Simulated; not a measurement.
# Charge state +1 of Lu_Mg in MgO (Fm-3m)

How does the lattice of MgO (Fm-3m) respond to Lu_Mg at charge +1, and which states lie at the filling edge? The model is a cell of 54 host atoms with 1 Mg taken out and 1 Lu put in.

Main program and level: unnamed code; plane-wave PAW DFT, r2SCAN; relaxation and single points of a defect supercell at fixed charge in a uniform background.

## (1) Set-up

The cell holds 54 atoms: 26 Mg, 27 O and 1 Lu. Its edges and angles: a = 8.925 Å, b = 8.925 Å, c = 8.925 Å, α = 60.0°, β = 60.0°, γ = 60.0°. It derives from MgO (space group Fm-3m). Nearest the centre at fractional (0.667, 0.667, 0.333): Lu51 at 0.00 Å, O28 at 2.10 Å, O44 at 2.10 Å, O32 at 2.10 Å, O34 at 2.10 Å, O46 at 2.10 Å, O50 at 2.10 Å, Mg9 at 2.98 Å. The cell carries charge +1.

Known beforehand: the electronic dielectric constant, 3.24, and the static one, 10.37, from a response run on this crystal (DFPT, PBEsol) at that run's own cell.

The cell's shortest repeat is 8.9 Å.

## (2) Geometry, r2SCAN

Each atom starts 0.05 Å or so off its site in a random direction: a symmetric start keeps its symmetry, and would miss off-centre moves and Jahn–Teller distortions. Forces are taken at one point at (¼, ¼, ¼). The cell holds 1 electron fewer than the neutral one, with a uniform background that keeps it neutral on the whole.

Contents of qp1.relax/input.yaml:

```yaml
crystal:
  lattice:
    - [0.0, 6.31124291, 6.31124291]
    - [6.31124291, 0.0, 6.31124291]
    - [6.31124291, 6.31124291, 0.0]
  atoms:
    - { symbol: Mg, position: [0.0, 0.0, 0.0] }
    - { symbol: O, position: [0.16666667, 0.16666667, 0.16666667] }
    - { symbol: Mg, position: [0.0, 0.0, 0.33333333] }
    - { symbol: O, position: [0.16666667, 0.16666667, 0.5] }
    - { symbol: Mg, position: [0.0, 0.0, 0.66666667] }
    - { symbol: O, position: [0.16666667, 0.16666667, 0.83333333] }
    - { symbol: Mg, position: [0.0, 0.33333333, 0.0] }
    - { symbol: O, position: [0.16666667, 0.5, 0.16666667] }
    - { symbol: Mg, position: [0.0, 0.33333333, 0.33333333] }
    - { symbol: O, position: [0.16666667, 0.5, 0.5] }
    - { symbol: Mg, position: [0.0, 0.33333333, 0.66666667] }
    - { symbol: O, position: [0.16666667, 0.5, 0.83333333] }
    - { symbol: Mg, position: [0.0, 0.66666667, 0.0] }
    - { symbol: O, position: [0.16666667, 0.83333333, 0.16666667] }
    - { symbol: Mg, position: [0.0, 0.66666667, 0.33333333] }
    - { symbol: O, position: [0.16666667, 0.83333333, 0.5] }
    - { symbol: Mg, position: [0.0, 0.66666667, 0.66666667] }
    - { symbol: O, position: [0.16666667, 0.83333333, 0.83333333] }
    - { symbol: Mg, position: [0.33333333, 0.0, 0.0] }
    - { symbol: O, position: [0.5, 0.16666667, 0.16666667] }
    - { symbol: Mg, position: [0.33333333, 0.0, 0.33333333] }
    - { symbol: O, position: [0.5, 0.16666667, 0.5] }
    - { symbol: Mg, position: [0.33333333, 0.0, 0.66666667] }
    - { symbol: O, position: [0.5, 0.16666667, 0.83333333] }
    - { symbol: Mg, position: [0.33333333, 0.33333333, 0.0] }
    - { symbol: O, position: [0.5, 0.5, 0.16666667] }
    - { symbol: Mg, position: [0.33333333, 0.33333333, 0.33333333] }
    - { symbol: O, position: [0.5, 0.5, 0.5] }
    - { symbol: Mg, position: [0.33333333, 0.33333333, 0.66666667] }
    - { symbol: O, position: [0.5, 0.5, 0.83333333] }
    - { symbol: Mg, position: [0.33333333, 0.66666667, 0.0] }
    - { symbol: O, position: [0.5, 0.83333333, 0.16666667] }
    - { symbol: Mg, position: [0.33333333, 0.66666667, 0.33333333] }
    - { symbol: O, position: [0.5, 0.83333333, 0.5] }
    - { symbol: Mg, position: [0.33333333, 0.66666667, 0.66666667] }
    - { symbol: O, position: [0.5, 0.83333333, 0.83333333] }
    - { symbol: Mg, position: [0.66666667, 0.0, 0.0] }
    - { symbol: O, position: [0.83333333, 0.16666667, 0.16666667] }
    - { symbol: Mg, position: [0.66666667, 0.0, 0.33333333] }
    - { symbol: O, position: [0.83333333, 0.16666667, 0.5] }
    - { symbol: Mg, position: [0.66666667, 0.0, 0.66666667] }
    - { symbol: O, position: [0.83333333, 0.16666667, 0.83333333] }
    - { symbol: Mg, position: [0.66666667, 0.33333333, 0.0] }
    - { symbol: O, position: [0.83333333, 0.5, 0.16666667] }
    - { symbol: Mg, position: [0.66666667, 0.33333333, 0.33333333] }
    - { symbol: O, position: [0.83333333, 0.5, 0.5] }
    - { symbol: Mg, position: [0.66666667, 0.33333333, 0.66666667] }
    - { symbol: O, position: [0.83333333, 0.5, 0.83333333] }
    - { symbol: Mg, position: [0.66666667, 0.66666667, 0.0] }
    - { symbol: O, position: [0.83333333, 0.83333333, 0.16666667] }
    - { symbol: Lu, position: [0.66666667, 0.66666667, 0.33333333] }
    - { symbol: O, position: [0.83333333, 0.83333333, 0.5] }
    - { symbol: Mg, position: [0.66666667, 0.66666667, 0.66666667] }
    - { symbol: O, position: [0.83333333, 0.83333333, 0.83333333] }
  host:
    repeats: [3, 3, 3]
    atoms:
      - { symbol: Mg, position: [0.0, 0.0, 0.0] }
      - { symbol: O, position: [0.5, 0.5, 0.5] }
total_charge: 1
basis:
  ecutwfc: 500
  xc_grid: 2
hamiltonian:
  xc: r2scan
  pseudopotentials: { kind: paw, paw: { folder: soft_1 } }
kpoints:
  mp_grid: { grid: [1, 1, 1], shift: [0.25, 0.25, 0.25] }
scf:
  occupations: { method: fixed }
  max_iter: 100
output:
  forces: true
  charged_corrections:
    epsilon: 3.24
    static_epsilon: 10.37
    defect_position: [0.666667, 0.666667, 0.333333]
relax:
  f_tol: 0.02
  max_steps: 80
  random_displacement: { amplitude: 0.05, seed: 9734 }
checkpoint:
  write: "../qp1.relax.run"
  compress: false
  write_wavefunctions: true
  write_every: 100000
```

The run is started by

```sh
dft run input.yaml --threads 4 --pin off --max-ram 7536MiB --backend cpu --events-out ev --progress --plain --runs-dir out
```

Numbers of over 12 decimals in the logs are rounded to 6 here.

Log:

```text
[... repeated set-up lines and file paths are left out, and long positions are rounded to six places ...]
Engine: dft, aarch64-unknown-linux-gnu
Pseudopotentials: kind: paw
Pseudopotential: Mg, paw, valence charge 10, recommended cutoff 500 eV (meta_gga), soft_1/Mg.paw
Pseudopotential: O, paw, valence charge 6, recommended cutoff 500 eV (meta_gga), soft_1/O.paw
Pseudopotential: Lu, paw, valence charge 25, recommended cutoff 500 eV (meta_gga), soft_1/Lu.paw
Functional definition: r2SCAN
  parameter k0 = 0.174
  parameter k1 = 0.065
  parameter a1 = 4.9479
  exchange = r2scan_x(k0 = k0, k1 = k1, a1 = a1)
  correlation = r2scan_c
Crystal: 54 atoms, lattice volume = 502.776 Å³
Basis set: ecut = 500 eV, 12675 PW (Γ), exchange–correlation on 144×144×144 points (8 copies of the dense FFT grid, shifted against one another)
Bands: 277, of which v1, the nominal top of the filled ones, is band 223 counted from 1 (222 counted from 0)
Symmetry: 1 space group operations
k-points: 1
Non-local potential: Mg, projectors of the file, l = 0: 3, l = 1: 2, l = 2: 1
Non-local potential: O, projectors of the file, l = 0: 2, l = 1: 2, l = 2: 1
Non-local potential: Lu, projectors of the file, l = 0: 3, l = 1: 2, l = 2: 2, l = 3: 3
PAW form: soft (Blöchl's): semilocal exchange-correlation on the pseudo side does not see the compensation charge
PAW frozen core: Mg, regenerated for the run's functional (the file was generated under x = pbe(κ = 0.804, μ = 0.219515), c = pbe(β = 0.066725))
PAW frozen core: O, regenerated for the run's functional (the file was generated under x = pbe(κ = 0.804, μ = 0.219515), c = pbe(β = 0.066725))
PAW frozen core: Lu, regenerated for the run's functional (the file was generated under x = pbe(κ = 0.804, μ = 0.219515), c = pbe(β = 0.066725))
PAW one-centre angular grid: Mg, 302 points (default); XC on 224 Gauss nodes
PAW one-centre angular grid: O, 302 points (default); XC on 160 Gauss nodes
PAW one-centre angular grid: Lu, 974 points (default); XC on 160 Gauss nodes
Initial density: superposition of atomic densities (chi_scale 0.1, normalization cell, long waves kept (reshape's long-wave potential 0.19 eV rms))
Initial wavefunctions: pseudopotential atomic-orbital guess
Functional: x = r2scan, c = r2scan; τ floored in thin density (d = 2e-4 eV/Å³)
SCF iter   1: F=—  HF=-80277.972055 eV  |F-HF|=—  |Δ(HF+E_count)|=         —  Δρ=9.38e-2  dr2=3.78e1  dr2_τ=2.60e0  ethr=3.10e-3  ⟨swp⟩=5.0  Hψ=836  notcnv=0  defer=50
preconditioner: auto → Resta (q_TF=auto, 2.674 Å⁻¹)  ε∞=3.2  [insulator: Δε(μ)=3.339 eV  Ē_g=16.868 eV  n_scr=168 (ndim 8)  ℏωp=25.1 eV  f_vac=0.000  ε∞_Penn≈3.2]
SCF iter   2: F=—  HF=-80279.275246 eV  |F-HF|=—  |Δ(HF+E_count)|=    1.30e0  Δρ=4.34e-2  dr2=7.19e0  dr2_τ=4.67e-1  ethr=3.10e-3  ⟨swp⟩=4.0  Hψ=564  notcnv=0  defer=50
SCF iter   3: F=—  HF=-80282.374017 eV  |F-HF|=—  |Δ(HF+E_count)|=    3.10e0  Δρ=2.28e-2  dr2=2.03e0  dr2_τ=1.73e-1  ethr=1.61e-3  ⟨swp⟩=6.0  Hψ=448  notcnv=0  defer=50
SCF iter   4: F=—  HF=-80281.826246 eV  |F-HF|=—  |Δ(HF+E_count)|=   5.48e-1  Δρ=9.48e-3  dr2=2.34e-1  dr2_τ=3.04e-2  ethr=4.54e-4  ⟨swp⟩=3.0  Hψ=552  notcnv=0  defer=52
SCF iter   5: F=—  HF=-80282.097226 eV  |F-HF|=—  |Δ(HF+E_count)|=   2.71e-1  Δρ=3.96e-3  dr2=6.98e-2  dr2_τ=1.11e-2  ethr=5.25e-5  ⟨swp⟩=2.0  Hψ=498  notcnv=0  defer=52
SCF iter   6: F=—  HF=-80282.082740 eV  |F-HF|=—  |Δ(HF+E_count)|=   1.45e-2  Δρ=9.29e-4  dr2=4.58e-3  dr2_τ=3.73e-4  ethr=1.57e-5  ⟨swp⟩=3.0  Hψ=428  notcnv=0  defer=52
SCF iter   7: F=—  HF=-80282.082990 eV  |F-HF|=—  |Δ(HF+E_count)|=   2.50e-4  Δρ=2.90e-4  dr2=2.02e-4  dr2_τ=7.16e-5  ethr=1.03e-6  ⟨swp⟩=3.0  Hψ=428  notcnv=0  defer=52
SCF iter   8: F=—  HF=-80282.083383 eV  |F-HF|=—  |Δ(HF+E_count)|=   3.93e-4  Δρ=1.45e-4  dr2=7.34e-5  dr2_τ=8.92e-6  ethr=4.52e-8  ⟨swp⟩=2.0  Hψ=495  notcnv=0  defer=52
SCF iter   9: F=—  HF=-80282.083423 eV  |F-HF|=—  |Δ(HF+E_count)|=   4.01e-5  Δρ=6.80e-5  dr2=2.24e-5  dr2_τ=2.32e-6  ethr=1.65e-8  ⟨swp⟩=2.0  Hψ=425  notcnv=0  defer=52
SCF iter  10: F=-80282.083419 eV  HF=-80282.083419 eV  |F-HF|=1.48e-8  |Δ(HF+E_count)|=   4.26e-6  Δρ=8.84e-6  dr2=3.63e-7  dr2_τ=1.22e-7  ethr=2.24e-9  ⟨swp⟩=4.0  Hψ=924  notcnv=0
SCF 1 converged in 10 iterations: F = -80282.083419 eV  dr2 = 3.63e-7
  greatest PAW one-centre occupation: 1.000 electrons in one spin orbital (limit 2), on the Mg atom at site 18 (counted from 0), in its partial waves of l = 0
relax step   1: F+E_penalty+E_count = -80282.08341861 eV  Δ(F+E_penalty+E_count) = +0.000e0 eV  max|allowed force component| = 2.602e0 eV/Å  Δτ_max = 0.0000 Å  (10 SCF iters, dr2 threshold 1.00e-5 eV, accepted)
[... the SCF cycles and remarks between the steps are left out from here to the last step ...]
relax step   2: F+E_penalty+E_count = -80283.06419203 eV  Δ(F+E_penalty+E_count) = -9.808e-1 eV  max|allowed force component| = 5.396e-1 eV/Å  Δτ_max = 0.0854 Å  (6 SCF iters, dr2 threshold 1.00e-4 eV, accepted)
relax step   3: F+E_penalty+E_count = -80283.35535111 eV  Δ(F+E_penalty+E_count) = -2.912e-1 eV  max|allowed force component| = 1.778e-2 eV/Å  Δτ_max = 0.0542 Å  (7 SCF iters, dr2 threshold 1.82e-5 eV, accepted)
iter 1 solved again at ethr=5.31e-10 eV; its pass at ethr=3.10e-3 eV (dr2=2.37e-6 eV) is discarded
SCF iter   1: F=—  HF=-80283.355349 eV  |F-HF|=—  |Δ(HF+E_count)|=         —  Δρ=2.93e-5  dr2=2.37e-6  dr2_τ=2.40e-7  ethr=5.31e-10  ⟨swp⟩=1.0  Hψ=683  notcnv=0  defer=50
SCF iter   2: F=—  HF=-80283.355351 eV  |F-HF|=—  |Δ(HF+E_count)|=   1.28e-6  Δρ=1.73e-5  dr2=9.01e-7  dr2_τ=7.96e-8  ethr=5.31e-10  ⟨swp⟩=3.0  Hψ=425  notcnv=0  defer=50
SCF iter   3: F=—  HF=-80283.355352 eV  |F-HF|=—  |Δ(HF+E_count)|=   8.64e-7  Δρ=5.46e-6  dr2=1.15e-7  dr2_τ=1.59e-8  ethr=2.02e-10  ⟨swp⟩=2.0  Hψ=424  notcnv=0  defer=50
SCF iter   4: F=-80283.355351 eV  HF=-80283.355352 eV  |F-HF|=2.73e-8  |Δ(HF+E_count)|=   4.07e-8  Δρ=1.71e-6  dr2=1.23e-8  dr2_τ=1.07e-9  ethr=2.24e-11  ⟨swp⟩=4.0  Hψ=843  notcnv=0
SCF 4 converged in 4 iterations: F = -80283.355351 eV  dr2 = 1.23e-8
relax step   4: F+E_penalty+E_count = -80283.35535149 eV  Δ(F+E_penalty+E_count) = -3.734e-7 eV  max|allowed force component| = 1.751e-2 eV/Å  Δτ_max = 0.0000 Å  (4 SCF iters, accepted)
NSCF: frozen V_eff on 1 k-points
the band table was solved once a step of the walk had ended and its energy, with any forces and stress, was formed, with the checks that follow a solve (1194 applications of the Hamiltonian). They found nothing against the state; [...]
iter 1 solved again at ethr=2.73e-12 eV; its pass at ethr=3.10e-3 eV (dr2=1.22e-8 eV) is discarded
SCF iter   1: F=—  HF=-80283.355352 eV  |F-HF|=—  |Δ(HF+E_count)|=         —  Δρ=1.71e-6  dr2=1.23e-8  dr2_τ=1.07e-9  ethr=2.73e-12  ⟨swp⟩=3.0  Hψ=959  notcnv=0
SCF iter   2: F=-80283.355351 eV  HF=-80283.355352 eV  |F-HF|=1.12e-8  |Δ(HF+E_count)|=   3.94e-9  Δρ=1.00e-6  dr2=4.45e-9  dr2_τ=5.31e-10  ethr=2.73e-12  ⟨swp⟩=4.0  Hψ=785  notcnv=0
SCF 5 converged in 2 iterations: F = -80283.355351 eV  dr2 = 4.45e-9
NSCF: frozen V_eff on 1 k-points
the band table was solved once a step of the walk had ended and its energy, with any forces and stress, was formed, with the checks that follow a solve (847 applications of the Hamiltonian). They found nothing against the state; [...]
SCF converged after 2 iterations
Free energy (F): -80283.355351 eV
Harris-Foulkes:  -80283.355352 eV  (|F-HF|=1.12e-8)
Internal energy: -80283.355351 eV  (E = F + TS)
E sigma→0 (E₀):  -80283.355351 eV
Fermi energy:    8.290180 eV
--- Per-component energies (eV) ---
  E_band       = -7952.641099
  E_kinetic    = 6955.449777
  E_local      = -51081.429472  (includes V_loc(G=0)·N_el)
  E_nonlocal   = 7139.136373
  E_hartree    = 17650.849797
  E_xc         = -2841.946895
  E_vxc        = -4082.917572  (∫ρ·V_xc dr)
  E_paw        = -19793.925593  (= ΣΔE_a)
  E_vpaw       = -2442.656965  (= ΣTr[D̂ρ^β])
  E_aug_tail   = 0.007558  (compensation charges beyond the density's cutoff)
  E_vtau       = 258.066004  (kinetic-family band-sum trace: ∫τ·v_τ [+ j·A + Jᵃ·Aᵃ] dr)
  E_ewald      = -38310.626180
  E_core_change = -0.870715  (= ΣΔE_core)
  E_smearing   = -0.000000  (= −TS)
  E_closure    = -0.000000  (closes the sum)
  E_deformation_potential = 19.028628  (in the stress; not in F)
  Σ components = -80283.355351   (vs F -80283.355351, Δ=0.00e0)
--- Forces (eV/Å), atoms counted from 1 ---
  atom   1  Mg    -0.00012675    -0.00151619     0.01213550
  atom   2  O      0.00734650     0.00327865     0.00285467
  [... 25 atoms left out ...]
  atom  28  O      0.00104381     0.01422150    -0.01603103
  [... 3 atoms left out ...]
  atom  32  O      0.00247484    -0.00648813     0.00876774
  [... 1 atom left out ...]
  atom  34  O      0.01458983     0.00477557    -0.00318708
  atom  35  Mg    -0.00300936    -0.00220236     0.00048752
  [... 8 atoms left out ...]
  atom  44  O     -0.01613064     0.00384047     0.00085682
  [... 1 atom left out ...]
  atom  46  O     -0.00581943     0.01596527    -0.01673281
  atom  47  Mg    -0.00044014    -0.00637998     0.00423187
  [... 2 atoms left out ...]
  atom  50  O     -0.00018157    -0.01418368     0.01761657
  atom  51  Lu     0.00294119    -0.00498174    -0.00026321
  [... 1 atom left out ...]
  atom  53  Mg     0.00686982     0.00585561     0.00339817
  [... 1 atom left out ...]
  max |Σ_I F_I| component: 1.01e-2 eV/Å
--- Charged-cell corrections in eV (Makov–Payne, q = +1.000 e, ε = 10.370) ---
  F (periodic)     = -80283.355351  (uncorrected; the corrections below are reported, never added to it)
  E_corr1          = +0.252188  (monopole, q²α_M/2εL)
  F Makov-Payne    = -80283.103163  (F + E_corr1; no measured alignment; for a localised charge, not one spread in a band: unchecked)
  no potential alignment in this run, which stands beside a crystal: run the host's input off dft write-host-input, and read the two finished runs by dft place-levels (neither reads a slab, a wire or a sheet, whose cell leaves a vacuum)
--- Band table (eV) ---
  k-point 0: bands = ["-66.6680", "-66.6661", "-66.6651", "-66.6640", [... 269 left out ...] "21.6746", "21.7650", "21.7664", "21.7829"]
--- Relaxed structure (4 steps of the walk, 4 accepted, 0 SCFs on fresh bases) ---
  F+E_penalty+E_count = -80283.35535149 eV   max|allowed force component| = 1.751e-2 eV/Å
  atoms:
    - { symbol: Mg, position: [0.002086, 0.001130, -0.001128] }
    - { symbol: O, position: [0.167319, 0.166305, 0.166633] }
    [... 25 atoms left out ...]
    - { symbol: O, position: [0.496257, 0.495487, 0.504639] }
    [... 3 atoms left out ...]
    - { symbol: O, position: [0.496282, 0.837449, 0.162641] }
    [... 1 atom left out ...]
    - { symbol: O, position: [0.496218, 0.837398, 0.504488] }
    - { symbol: Mg, position: [0.327741, 0.666348, 0.673228] }
    [... 8 atoms left out ...]
    - { symbol: O, position: [0.838438, 0.495412, 0.162628] }
    [... 1 atom left out ...]
    - { symbol: O, position: [0.838379, 0.495435, 0.504471] }
    - { symbol: Mg, position: [0.667296, 0.326709, 0.673256] }
    [... 2 atoms left out ...]
    - { symbol: O, position: [0.838374, 0.837225, 0.162602] }
    - { symbol: Lu, position: [0.667335, 0.666317, 0.333584] }
    [... 1 atom left out ...]
    - { symbol: Mg, position: [0.667382, 0.666286, 0.673167] }
    [... 1 atom left out ...]
```

The job ended after 63 s (4 threads of Arm Neoverse V1, shared host; peak memory 1.6 GiB; 4 min of CPU time).

Step by step:

```
step  energy less that of the first step (eV)  largest force component (eV/Å)
   1                                   0.0000                          2.6020
   2                                  -0.9808                          0.5396
   3                                  -1.2719                          0.0178
   4                                  -1.2719                          0.0175
```

The atoms that moved most (Å, from the sites as typed, ahead of the random displacement, the mean shift of all atoms taken out):

```
atom      dx      dy      dz  length
Mg45  -0.040   0.000  -0.040   0.057
Mg47   0.000   0.040  -0.040   0.056
Mg33   0.000  -0.039  -0.040   0.056
Mg49  -0.039  -0.040   0.000   0.056
Mg35   0.040   0.000  -0.040   0.056
Mg37   0.000  -0.040   0.039   0.056
 Mg9  -0.040   0.040   0.000   0.056
Mg39   0.040   0.001   0.039   0.056
```

The largest force component ends at 0.0175 eV/Å, within the tolerance of 0.02 eV/Å. The energy fell by 1.27 eV, counted from the randomly displaced start.

Neighbours of Lu51 at the end:

```
atom  distance (Å)
 O44         2.158
 O28         2.158
 O46         2.158
 O50         2.158
 O34         2.158
 O32         2.158
Mg49         3.031
 Mg9         3.031
Mg13         3.031
Mg53         3.031
Mg33         3.031
Mg21         3.031
Mg45         3.031
Mg37         3.031
Mg15         3.031
Mg35         3.031
```

(Part 1 of 2 ends here.)

[Logs are printed without paths, hosts, clocks, repeated set-up lines and the standing remarks that a program may print on its own settings, such as how far it seeks lower states.]

[Hosts, paths, dates, database ids (printed as entryN), source tags and the programs' standing remarks are cut or masked in the printed files.]

[A defect's name tells the site on which it was built; relaxed atoms can leave that site.]

[For some hosts the program warned that the k-mesh of the response run may be too coarse for force constants and the static dielectric constant; such warnings are not shown here.]
